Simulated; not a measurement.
## The energy per atom of La2TiO5 (Pnma)

Symmetry: Pnma, No. 62, orthorhombic system. The conventional cell has a = 10.956 Å, b = 3.899 Å, c = 11.347 Å, α = 90.00°, β = 90.00°, γ = 90.00°. La has 7 O at 2.37 to 2.55 Å nearest. La has 7 O at 2.43 to 2.50 Å nearest. Ti has 5 O at 1.78 to 2.01 Å nearest. O has 1 Ti at 1.78 Å and 2 La at 2.49 Å nearest. Nearest to O lie 1 Ti at 1.89 Å and 3 La at 2.37 to 2.48 Å. O has 2 Ti at 2.01 Å and 2 La at 2.50 to 2.55 Å nearest. Farther neighbours and most contacts between anions are not listed.

```yaml
method: plane-wave PAW DFT, PBEsol; relaxation of a reference phase for chemical potentials; PAW set soft_1
program: unnamed code
settings: cutoff 420 eV, 3×7×3 k-mesh, smearing width 0.01 eV, PAW set soft 1
cost: 1 run, 4.3 min in all on 4 threads of Arm Neoverse V2, shared host (the runs of this entry)
formation_energy_from_la_dhcp_ti_hcp_and_o_o2_molecule: -3.462 eV/atom
volume_per_atom_start_and_end: 15.45 and 15.15 Å³
cell_vectors_at_the_end_lengths: 10.956, 3.899, 11.347 Å
```

The cell shrank by 2.0 % in volume. First to last step the energy falls by 0.102 eV, across changes of basis; the largest move, 0.038 Å, is that of O15 and 3 other atoms alike.

[Logs are printed without paths, hosts, clocks, repeated set-up lines and the standing remarks that a program may print on its own settings, such as how far it seeks lower states.]

[Hosts, paths, dates, database ids (printed as entryN), source tags and the programs' standing remarks are cut or masked in the printed files.]
